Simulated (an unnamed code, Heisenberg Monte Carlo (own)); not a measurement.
## hypothetical LiMnCl3: checking a spin model with pencil and paper

Task: from a short table of exchange couplings for hypothetical LiMnCl3, derive the molecular field and what follows from it.

Calculated with the unnamed code; LDA with U = 2.4 eV on Mn d; plane-wave spin-polarised DFT, collinear, default PAW files, exchange couplings from one run's states.

In doubt: couplings from runs with rigid moments are approximate, which bears on exchange couplings and what follows from them.

## 1. The structure

The structure is cubic, space group Pm-3m (No. 221). Conventional cell: a = 4.865 Å, b = 4.865 Å, c = 4.865 Å, α = 90.00°, β = 90.00°, γ = 90.00°. Nearest to Li lie 12 Cl at 3.44 Å. Nearest to Mn lie 6 Cl at 2.43 Å. Nearest to Cl lie 2 Mn at 2.43 Å. Relaxed from a cell built as: invented: RbMnF3 (Pm-3m) with Li for Rb, Cl for F. Farther neighbours and most contacts between anions are not listed.

## 2. Given

input.yaml reads:

```yaml
crystal:
  lattice:
    - [9.72973574, 0.0, 0.0]
    - [4.86486787, 4.86486787, 0.0]
    - [4.86486787, 0.0, 4.86486787]
  atoms:
    - { symbol: Li, position: [0.0, 0.0, 0.0] }
    - { symbol: Li, position: [0.5, 0.0, 0.0] }
    - { symbol: Mn, position: [0.75, 0.5, 0.5], spin: 4.2 }
    - { symbol: Mn, position: [0.25, 0.5, 0.5], spin: -4.2 }
    - { symbol: Cl, position: [0.0, 0.0, 0.5] }
    - { symbol: Cl, position: [0.5, 0.0, 0.5] }
    - { symbol: Cl, position: [0.0, 0.5, 0.0] }
    - { symbol: Cl, position: [0.5, 0.5, 0.0] }
    - { symbol: Cl, position: [0.5, 0.5, 0.5] }
    - { symbol: Cl, position: [0.0, 0.5, 0.5] }
magnetization:
  spin_polarized: true
kpoints:
  mp_grid: { grid: [3, 6, 6] }
  band_path:
    path:
      - [0.0, 0.0, 0.0]
      - [0.0, 0.5, 0.0]
      - [0.25, 0.625, 0.25]
      - [0.75, 0.75, 0.375]
      - [0.0, 0.0, 0.0]
      - [0.5, 0.5, 0.5]
      - [0.5, 0.75, 0.25]
    npoints: 11
hamiltonian:
  xc: lda
  hubbard:
    sites: [{ species: Mn, l: d, u_eff: 2.4, starting_ns: occupation_matrices }]
scf:
  occupations: { method: fermi_dirac, width: 0.1 }
  lower_state_search: "off"
output:
  write_bands: true
  eigenstates:
    nscf_kmesh: { grid: [4, 8, 8] }
    top_band: c58
    exchange_couplings: { magnetic: [{ species: Mn }], moments: constrained }
checkpoint:
  read: ground.run
```

Started as:

```bash
dft run input.yaml --threads 2 --pin off --max-ram 5120MiB --backend cpu --events-out ev --progress --plain --runs-dir out
```

Numbers of over 12 decimals in the logs are rounded to 6 here.

Log:

```text
[...]
k-point 0 ↑: bands = [... 35 lower, 2.2430, 2.2430, 2.6731, 2.6731, 6.0121, 6.4569, 6.4569, 6.4569, ... 11 higher]
  k-point 1 ↑: bands = [... 35 lower, 2.0472, 2.2398, 2.6718, 2.7202, 6.3215, 6.4610, 6.5011, 6.5011, ... 11 higher]
  k-point 2 ↑: bands = [... 35 lower, 1.8641, 2.2333, 2.3542, 2.6693, 6.4715, 6.6104, 6.6357, 6.6357, ... 11 higher]
  k-point 9 ↓: bands = [... 35 lower, 1.8049, 1.9269, 2.7241, 2.8805, 6.4543, 6.5649, 6.6007, 6.9245, ... 11 higher]
Occupation matrices written to <dir>
[key lines of the parts left out:]
SCF converged after 11 iterations
Magnetization: -0.0000 μB (39.0000 up, 39.0000 down)
Free energy (F): -14359.231293 eV
Fermi energy:    4.612750 eV
```

Run time: 5.8 min. Hardware: 2 threads of Arm Neoverse V2, shared host; peak memory 2.2 GiB.

This run about the antiferromagnetic state, at constrained moments, gave the couplings below. The convention is E = −Σ J_ij e_i·e_j over ordered pairs of unit vectors, so every pair counts twice and J > 0 favours parallel moments. The Mn atoms that carry the moments see the same couplings, so one of them stands for all; s is +1 for neighbours whose moment is parallel in this state and −1 for opposed ones.

| distance (Å) | neighbours z | s | J (meV) |
| --- | --- | --- | --- |
| 4.86 | 6 | -1 | -7.61 |
| 6.88 | 12 | +1 | -0.243 |

Shells beyond 6.88 Å are left out: from this cut on the running sum stays, over the next shells, within 2.5 % of the sum out to 10.9 Å, so closeness to the program's value is partly built in; the exercise shows the formula.

## 3. Mean-field temperature

In mean field each spin sees h = 2 J₀ m along its own direction, with J₀ = Σ z s J (the 2 comes from counting each pair twice). For classical unit spins m = coth x − 1/x with x = h/k_BT, which is x/3 for small x, so order sets in at k_BT = 2 J₀/3.

| distance (Å) | z × s × J | term (meV) | running J₀ (meV) | 2 J₀/3k_B (K) |
| --- | --- | --- | --- | --- |
| 4.86 | 6 × (-1) × (-7.61) | 45.7 | 45.7 | 353 |
| 6.88 | 12 × (+1) × (-0.243) | -2.92 | 42.7 | 331 |

With k_B = 0.08617 meV/K: T = 2 × 42.74 / (3 × 0.08617) = 331 K. The program, summing all shells, gives 337 K.

## 4. Energies of other orders

The energy of a collinear order is −Σ z s J a spin, with the signs s of that order. Summed by program over every pair out to 10.9 Å, against the free energies of self-consistent runs at a smearing of 0.1 eV (meV a magnetic atom, above «antiferro q=(1/2,1/2,1/2) +−»; q in fractions of the reciprocal vectors of the smallest cell):

| typed order | from the couplings | self-consistent | largest moment (μB) |
| --- | --- | --- | --- |
| antiferro q=(0,1/2,1/2) +− | 26.8 | 28.1 | 4.25 |
| antiferro q=(0,0,1/2) +− | 57.1 | 64.3 | 4.28 |
| ferro + | 91.6 | 109 | 4.32 |

## 5. What came out

| Property | Result |
| --- | --- |
| J₀ from the table | 42.7 meV |
| mean-field temperature by hand | 331 K |
| mean-field temperature of the program | 337 K |

In words: The table gives J₀ = 42.7 meV and a mean-field temperature of 331 K, 1.8 % from the program's value. Summed by distance, the neighbours at 4.86 Å support the order most, with 45.7 meV. The negative terms, 1 of 2, work against the order and lower J₀ by 2.92 meV together. The couplings miss the energies of the other orders by up to 16 %; leaving out the last 1 Å of pairs moves the sums by up to 0.134 meV. Fluctuations lower the estimate: 219 K by Tyablikov, 228 K by Monte Carlo (own code), smoothed heat-capacity peak and 248 K by its susceptibility peak, against 337 K in mean field.

To bear in mind: In sibling runs with other settings (the kind of rotation and strain; 7 of 7 at rigid moments) the mean-field temperature, where this order stays the lowest by its couplings, runs from 318 to 455 K. This exercise is set only for crystals whose listed pairs give the program's mean-field value within 4 %, so that agreement is no test of the method. Temperatures are for classical spins of fixed length. The program's own search for lower states was off in the run that this rests on. The compound is invented; its stability against other structures was not tested.

[Logs and program files are shortened in this print: banners, set-up blocks, solver, clock and traceback lines can be left out without a mark of their own.]

[Logs are printed without paths, hosts, clocks, repeated set-up lines and the standing remarks that a program may print on its own settings, such as how far it seeks lower states.]

[Hosts, paths, dates, database ids (printed as entryN), source tags and the programs' standing remarks are cut or masked in the printed files.]

[Where a cell is said to come from a database of computed structures, the database is the Materials Project.]
